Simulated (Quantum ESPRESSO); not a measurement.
**LiH (Fm-3m): potentials for phonons**

Wanted: the same phonon run on LiH (Fm-3m) at several levels.

Main program and level: Quantum ESPRESSO 7.5; DFT LDA, scalar-relativistic, plane waves, PseudoDojo norm-conserving pseudopotentials.

This is a report of a sequence of runs, with most program output left out.

The database entry behind the starting cell differs from later determinations by our own check (the deuteride, about 0.2 % short), so it need not match the best structure at ambient conditions.

## 1. Set-up

It takes space group Fm-3m (No. 225, cubic). Conventional cell: a = 4.074 Å, b = 4.074 Å, c = 4.074 Å, α = 90.00°, β = 90.00°, γ = 90.00°. Li has 6 H at 2.04 Å nearest. H has 6 Li at 2.04 Å nearest. Farther neighbours are not listed.

As a file:

```cif
data_structure
_symmetry_space_group_name_H-M 'Fm-3m'
_symmetry_Int_Tables_number 225
_cell_length_a 4.0735
_cell_length_b 4.0735
_cell_length_c 4.0735
_cell_angle_alpha 90.000
_cell_angle_beta 90.000
_cell_angle_gamma 90.000
_cell_volume 67.59
loop_
_atom_site_label
_atom_site_type_symbol
_atom_site_symmetry_multiplicity
_atom_site_Wyckoff_symbol
_atom_site_fract_x
_atom_site_fract_y
_atom_site_fract_z
_atom_site_occupancy
Li1 Li 4 a 0.00000 0.00000 0.00000 1
H1 H 4 b 0.00000 0.50000 0.00000 1
```

## 2. A probe with smearing

A cheap run with smearing and empty bands tells whether the crystal has a gap, which decides between fixed occupations and smearing later on.

Contents of probe.in:

```
 &control
    calculation='scf',
    prefix='x',
    outdir='./tmp',
    pseudo_dir='./pseudo',
    tprnfor=.true.,
    tstress=.true.,
    verbosity='high',
 /
 &system
    ibrav=0,
    nat=2,
    ntyp=2,
    ecutwfc=74.0,
    occupations='smearing',
    smearing='gaussian',
    degauss=0.01,
 /
 &electrons
    conv_thr=1.0d-07,
    mixing_beta=0.7,
    electron_maxstep=100,
 /
ATOMIC_SPECIES
 Li      6.9400  Li.upf
 H       1.0080  H.upf
CELL_PARAMETERS angstrom
    -2.036750000    0.000000000    2.036750000
     0.000000000    2.036750000    2.036750000
    -2.036750000    2.036750000    0.000000000
ATOMIC_POSITIONS crystal
 Li     0.000000000   0.000000000   0.000000000
 H      0.500000000   0.500000000   0.500000000
K_POINTS automatic
 8 8 8 0 0 0
```

Started as:

```sh
$ OMP_NUM_THREADS=1 mpirun -n 4 pw.x -nk 4 -in probe.in > probe.out
```

Run time: 1.2 s. Hardware: 4 MPI ranks of Arm Neoverse V1, shared host; 4.5 s of CPU time.

Read from the output:

```yaml
volume_per_atom: 8.449 Å³
pressure: -4.1 GPa
gap_on_the_k_mesh: 2.660 eV
```

A gap of 2.7 eV opens on this mesh, so the crystal is taken as an insulator; the start stands at -4.1 GPa.

## 3. Relaxation

The harmonic expansion starts where the forces on the atoms vanish, and stress shifts the frequencies, so cell and atoms are relaxed with tight thresholds.

Contents of relax.in:

```
 &control
    calculation='vc-relax',
    prefix='x',
    outdir='./tmp',
    pseudo_dir='./pseudo',
    tprnfor=.true.,
    tstress=.true.,
    forc_conv_thr=2.0d-05,
    etot_conv_thr=1.0d-07,
    nstep=40,
 /
 &system
    ibrav=0,
    nat=2,
    ntyp=2,
    ecutwfc=74.0,
    occupations='fixed',
    nbnd=4,
 /
 &electrons
    conv_thr=1.0d-11,
    mixing_beta=0.7,
    electron_maxstep=100,
 /
 &ions
 /
 &cell
    press_conv_thr=0.2,
 /
ATOMIC_SPECIES
 Li      6.9400  Li.upf
 H       1.0080  H.upf
CELL_PARAMETERS angstrom
    -2.036750000    0.000000000    2.036750000
     0.000000000    2.036750000    2.036750000
    -2.036750000    2.036750000    0.000000000
ATOMIC_POSITIONS crystal
 Li     0.000000000   0.000000000   0.000000000
 H      0.500000000   0.500000000   0.500000000
K_POINTS automatic
 10 10 10 0 0 0
```

Started as:

```sh
$ OMP_NUM_THREADS=1 mpirun -n 4 pw.x -nk 4 -in relax.in > relax.out
```

Run time: 5.2 s. Hardware: 4 MPI ranks; 20 s of CPU time.

Relaxation path:

```
step  energy less that of the first step (eV)  largest force (eV/Å)  pressure (GPa)  volume (Å³)
   1                                   0.0000                0.0000           -4.11        16.90
   2                                  -0.0084                0.0000           -3.53        16.55
   3                                  -0.0183                0.0000           -2.56        16.03
   4                                  -0.0265                0.0000           -0.87        15.27
   5                                  -0.0274                0.0000            0.08        14.91
   6                                  -0.0274                0.0000            0.00        14.94
   7                                  -0.0274                0.0000            0.00        14.94
   8                                  -0.0273                0.0000           -0.04        14.94
```

```
conventional cell, symmetrised  before  after   change
                         a (Å)   4.074  3.909   -4.0 %
                         b (Å)   4.074  3.909   -4.0 %
                         c (Å)   4.074  3.909   -4.0 %
              volume (Å³/atom)    8.45   7.47  -11.6 %
```

The relaxed structure:

```
Li H
1.0
    -1.95465    0.00000    1.95465
     0.00000    1.95465    1.95465
    -1.95465    1.95465    0.00000
Li H
1 1
Direct
  0.00000 0.00000 0.00000
  0.50000 0.50000 0.50000
```

The last row of the table of steps is pw.x's closing run on a basis chosen anew for the final cell, so its energy can jump.

Read from the output:

```yaml
volume_per_atom: 7.468 Å³
pressure: -0.04100 GPa
gap_on_the_k_mesh: 2.544 eV
```

The volume changes by -11.6 % from the cell with which this run began.

## 4. Ground state

The response is built on this ground state, so it is converged far tighter than an energy would need. With a gap, occupations are fixed, which also allows the response to an electric field.

Contents of scf.in:

```
 &control
    calculation='scf',
    prefix='x',
    outdir='./tmp',
    pseudo_dir='./pseudo',
    tprnfor=.true.,
    tstress=.true.,
 /
 &system
    ibrav=0,
    nat=2,
    ntyp=2,
    ecutwfc=74.0,
    occupations='fixed',
    nbnd=4,
 /
 &electrons
    conv_thr=1.0d-12,
    mixing_beta=0.7,
    electron_maxstep=100,
 /
ATOMIC_SPECIES
 Li      6.9400  Li.upf
 H       1.0080  H.upf
CELL_PARAMETERS angstrom
    -1.954647871    0.000000000    1.954647871
     0.000000000    1.954647871    1.954647871
    -1.954647871    1.954647871    0.000000000
ATOMIC_POSITIONS crystal
 Li     0.000000000   0.000000000   0.000000000
 H      0.500000000   0.500000000   0.500000000
K_POINTS automatic
 12 12 12 0 0 0
```

Started as:

```sh
$ OMP_NUM_THREADS=1 mpirun -n 4 pw.x -nk 4 -in scf.in > scf.out
```

It took 1.8 s on 4 MPI ranks.

Read from the output:

* pressure: -0.04300 GPa

The cell stands at -0.043 GPa, close enough for phonons.

## 5. Linear response at Γ

At q = 0 one unit cell holds all displacements; symmetry groups them into irreducible representations that are solved one by one. The response to a field gives ε∞ and the Born charges, which polar modes need.

Contents of ph.in:

```
phonons
 &inputph
    prefix='x',
    outdir='./tmp',
    fildyn='g.dyn',
    tr2_ph=1.0d-18,
    epsil=.true.,
 /
0.000000000000 0.000000000000 0.000000000000
```

Started as:

```sh
$ OMP_NUM_THREADS=1 mpirun -n 4 ph.x -nk 4 -in ph.in > ph.out
```

The job ended after 13 s (4 MPI ranks).

Numbers from this step:

- miss of the charge sum rule: 7.50e-4 e
- largest acoustic frequency at the zone centre before the sum rule: 1.09 cm⁻¹
- highest optical zone-centre mode (no LO-TO term): 647.5 cm⁻¹
- lowest optical zone-centre mode: 647.5 cm⁻¹
- mean high-frequency dielectric constant: 5.010
- largest Born charge in size (third of the trace): 1.028 e

Born charge (rows field, columns displacement), before the sum rule (e), principal values of the symmetric part by kind of site:

```
atom  atoms with these values    low  middle   high   mean
 Li1                        1   1.03    1.03   1.03   1.03
  H2                        1  -1.03   -1.03  -1.03  -1.03
```

In full for H2:

```
-1.03  0.00  0.00
 0.00 -1.03  0.00
 0.00  0.00 -1.03
```

High-frequency dielectric tensor:

```
5.01 0.00 0.00
0.00 5.01 0.00
0.00 0.00 5.01
```

The acoustic modes at Γ come out as far as 1.1 cm⁻¹ from zero, where they should vanish, a small numerical error; the Born charges miss their sum rule by 7.5e-4 e, which is good.

## 6. Modes with the sum rule

A rigid shift of the crystal must cost nothing, but grids and finite bases break this; the acoustic sum rule is imposed before the matrix is diagonalised again. With Born charges the intensities follow, and the static dielectric tensor.

Contents of dynmat.in:

```
 &input
    fildyn='g.dyn',
    asr='simple',
    fileig='dynmat.eig',
    lperm=.true.,
 /
```

Started as:

```sh
$ dynmat.x -in dynmat.in > dynmat.out
```

Wall time 0.45 s (1 thread).

This step gave:

* mean static dielectric constant: 14.43

Unit eigenvectors of the mass-weighted matrix after the sum rule; no LO-TO term. Modes at Γ, with each element's share of the kinetic energy:

```
mode  frequency (cm⁻¹)  symmetry  Li %  H %
   1               0.0  acoustic    87   13
   2               0.0  acoustic    87   13
   3               0.0  acoustic    87   13
   4             647.5       T1u    13   87
   5             647.5       T1u    13   87
   6             647.5       T1u    13   87
```

Displacements in mode 6 (647.5 cm⁻¹), the largest set to 1:
```
Li1  0.00  0.00 -0.15
H2   0.00  0.00  1.00
```

Degenerate modes summed, no LO-TO term. Infrared lines, with heights relative to the strongest:

```
position (cm⁻¹)  lines merged  label  IR intensity, relative
            648             3    T1u                     100
```

Static dielectric tensor (ions relaxed, fixed cell):

```
14.43  0.00  0.00
 0.00 14.43  0.00
 0.00  0.00 14.43
```

The rule moves no optical mode by more than 0.1 cm⁻¹.

## 7. Modes along a direction of q (1 0 0)

A longitudinal polar mode sets up a macroscopic field that stiffens it; the term hangs on the direction from which q goes to zero.

Contents of dynmat.in:

```
 &input
    fildyn='g.dyn',
    asr='simple',
    fileig='dynmat.eig',
    q(1)=1.0,
    q(2)=0.0,
    q(3)=0.0,
 /
```

Started as:

```sh
$ dynmat.x -in dynmat.in > dynmat.out
```

Elapsed: 0.45 s, on 1 thread.

This step gave:

- highest mode moved by the LO-TO term: 1099 cm⁻¹

Zone-centre frequencies as printed; negative means imaginary. Modes:

```
mode  frequency (cm⁻¹)
   1                 0
   2                 0
   3                 0
   4             647.5
   5             647.5
   6              1099
```

The field moves one mode, from 648 to 1099 cm⁻¹; the others stay.

## 8. Relaxing the cell and atoms, LDA, JTH PAW

Each level has its own equilibrium cell, and frequencies belong to that cell.

The potential files change with the level, under the same file names as before.

This step: DFT LDA, scalar-relativistic, plane waves, JTH PAW pseudopotentials (Quantum ESPRESSO 7.5).

relax.in: that of step 3 with these lines changed.

```diff
@@ -15,3 +15,4 @@
     ntyp=2,
-    ecutwfc=74.0,
+    ecutwfc=50.0,
+    ecutrho=250.0,
     occupations='fixed',
@@ -33,5 +34,5 @@
 CELL_PARAMETERS angstrom
-    -2.036750000    0.000000000    2.036750000
-     0.000000000    2.036750000    2.036750000
-    -2.036750000    2.036750000    0.000000000
+    -1.954647871    0.000000000    1.954647871
+     0.000000000    1.954647871    1.954647871
+    -1.954647871    1.954647871    0.000000000
 ATOMIC_POSITIONS crystal
@@ -40,2 +41,2 @@
 K_POINTS automatic
- 10 10 10 0 0 0
+ 12 12 12 0 0 0
```

Started as:

```sh
$ OMP_NUM_THREADS=1 mpirun -n 4 pw.x -nk 4 -in relax.in > relax.out
```

It took 5.1 s on 4 MPI ranks; 20 s of CPU time.

Relaxation path:

```
step  energy less that of the first step (eV)  largest force (eV/Å)  pressure (GPa)  volume (Å³)
   1                                   0.0000                0.0000           -0.15        14.94
   2                                   0.0000                0.0000           -0.12        14.92
   3                                   0.0000                0.0000           -0.07        14.91
   4                                   0.0000                0.0000            0.00        14.88
   5                                   0.0000                0.0000            0.00        14.88
   6                                   0.0001                0.0000           -0.01        14.88
```

```
conventional cell, symmetrised  before  after  change
                         a (Å)   3.909  3.905  -0.1 %
                         b (Å)   3.909  3.905  -0.1 %
                         c (Å)   3.909  3.905  -0.1 %
              volume (Å³/atom)    7.47   7.44  -0.3 %
```

The relaxed structure:

```xyz
2
Lattice="-1.9524 0.0000 1.9524 0.0000 1.9524 1.9524 -1.9524 1.9524 0.0000" Properties=species:S:1:pos:R:3 pbc="T T T"
Li    0.0000    0.0000    0.0000
H    -1.9524    1.9524    1.9524
```

This step gave:

| Item | Value |
| --- | --- |
| volume per atom | 7.442 Å³ |
| pressure | -0.006000 GPa |
| gap on the k-mesh | 2.520 eV |

The volume changes by -0.3 % from the cell with which this run began.

## 9. Ground state, LDA, JTH PAW

scf.in: that of step 4 with these lines changed.

```diff
@@ -12,3 +12,4 @@
     ntyp=2,
-    ecutwfc=74.0,
+    ecutwfc=50.0,
+    ecutrho=250.0,
     occupations='fixed',
@@ -25,5 +26,5 @@
 CELL_PARAMETERS angstrom
-    -1.954647871    0.000000000    1.954647871
-     0.000000000    1.954647871    1.954647871
-    -1.954647871    1.954647871    0.000000000
+    -1.952387816    0.000000000    1.952387816
+     0.000000000    1.952387816    1.952387816
+    -1.952387816    1.952387816    0.000000000
 ATOMIC_POSITIONS crystal
```

Started as:

```sh
$ OMP_NUM_THREADS=1 mpirun -n 4 pw.x -nk 4 -in scf.in > scf.out
```

It took 1.6 s on 4 MPI ranks.

## 10. Zone-centre response, LDA, JTH PAW

It starts from a fresh copy of the ground state of step 9.

ph.in is that of step 5.

Started as:

```sh
$ OMP_NUM_THREADS=1 mpirun -n 4 ph.x -nk 4 -in ph.in > ph.out
```

Elapsed: 10 s, on 4 MPI ranks; 40 s of CPU time.

Numbers from this step:

```yaml
miss_of_the_charge_sum_rule: 0.01394 e
largest_acoustic_frequency_at_the_zone_centre_before_the_sum_rule: 2.09 cm⁻¹
highest_optical_zone_centre_mode_no_lo_to_term: 652.5 cm⁻¹
lowest_optical_zone_centre_mode: 652.5 cm⁻¹
mean_high_frequency_dielectric_constant: 5.045
largest_born_charge_in_size_third_of_the_trace: 1.029 e
```

Born charge (rows field, columns displacement), before the sum rule (e), principal values of the symmetric part by kind of site:

```
atom  atoms with these values    low  middle   high   mean
 Li1                        1   1.02    1.02   1.02   1.02
  H2                        1  -1.03   -1.03  -1.03  -1.03
```

In full for Li1:

```
1.02 0.00 0.00
0.00 1.02 0.00
0.00 0.00 1.02
```

The acoustic modes at Γ come out as far as 2.1 cm⁻¹ from zero, where they should vanish, a small numerical error; the Born charges miss their sum rule by 0.014 e, which is good.

## 11. Modes with the sum rule, LDA, JTH PAW

Contents of dynmat.in:

```
 &input
    fildyn='g.dyn',
    asr='simple',
    fileig='dynmat.eig',
    lperm=.true.,
 /
```

Started as:

```sh
$ dynmat.x -in dynmat.in > dynmat.out
```

Elapsed: 0.45 s, on 1 thread.

This step gave:

* mean static dielectric constant: 14.27

Unit eigenvectors of the mass-weighted matrix after the sum rule; no LO-TO term. Modes at Γ, with each element's share of the kinetic energy:

```
mode  frequency (cm⁻¹)  symmetry  Li %  H %
   1               0.0  acoustic    87   13
   2               0.0  acoustic    87   13
   3               0.0  acoustic    87   13
   4             652.6       T1u    13   87
   5             652.6       T1u    13   87
   6             652.6       T1u    13   87
```

With LDA and JTH PAW the highest optical mode lies at 653 cm⁻¹, +0.8 % from the first level, in a cell 0.3 % smaller.

## 12. All levels side by side

Simple sum rule. Levels:

```
functional                  potentials  ecutwfc (Ry)    k mesh  volume (Å³/atom)  pressure (GPa)  gap (eV)  optical mode 1 (cm⁻¹)  optical mode 2 (cm⁻¹)  optical mode 3 (cm⁻¹)  mean ε∞  CPU time (s)
       LDA  PseudoDojo norm-conserving            74  12x12x12             7.468           -0.04     2.544                  647.5                  647.5                  647.5     5.01          59.3
       LDA                     JTH PAW            50  12x12x12             7.442           -0.01      2.52                  652.5                  652.5                  652.5    5.045          45.8
```

## 13. Summary of results

| Property | Result |
| --- | --- |
| space group after relaxation | Fm-3m |
| volume per atom | 7.47 Å³ |
| gap on the k-mesh | 2.54 eV |
| highest optical zone-centre mode (no LO-TO term) | 647.5 cm⁻¹ |
| highest mode moved by the LO-TO term | 1099 cm⁻¹ |
| mean high-frequency dielectric constant | 5.01 |
| largest Born charge in size (third of the trace) | 1.03 e |
| mean static dielectric constant | 14.4 |
| imaginary optical modes at the zone centre, first level (no q mesh in this session) | none |
| highest listed optical mode, LDA with PseudoDojo NC | 647.5 cm⁻¹ |
| highest listed optical mode, LDA with JTH PAW | 652.5 cm⁻¹ |

**Reading.** Counted from their means, the levels span 0.3 % in volume and 0.8 % in the highest listed mode, with one functional throughout. Left out of this account: PBE+D3(BJ) with GBRV ultrasoft, since it is gradient-corrected and no frozen-mode check or second program bears its response out; PBE with PseudoDojo NC, since it is gradient-corrected and no frozen-mode check or second program bears its response out; Wu-Cohen GGA with GBRV ultrasoft, since it is gradient-corrected and no frozen-mode check or second program bears its response out; vdW-DF-cx with GBRV ultrasoft, since it is gradient-corrected and no frozen-mode check or second program bears its response out. What is said of the levels holds for those shown. At the LDA level the optical modes of LiH (Fm-3m) at the zone centre (no LO-TO term) lie at 648 cm⁻¹. Along the directions run, the highest mode that the macroscopic field moves lies at 1099 cm⁻¹. Lattice motion raises the mean dielectric constant from 5.010 to 14.43. The Lyddane-Sachs-Teller relation holds: (ωLO/ωTO)² is 2.88 and ε₀/ε∞ is 2.88. These are harmonic frequencies at zero temperature: anharmonic shifts and linewidths and thermal expansion are left out.

[Host names and launcher messages were left out of these logs when they were recorded.]

[Logs are printed without paths, hosts, clocks, repeated set-up lines and the standing remarks that a program may print on its own settings, such as how far it seeks lower states.]

[Hosts, paths, dates, database ids (printed as entryN), source tags and the programs' standing remarks are cut or masked in the printed files.]
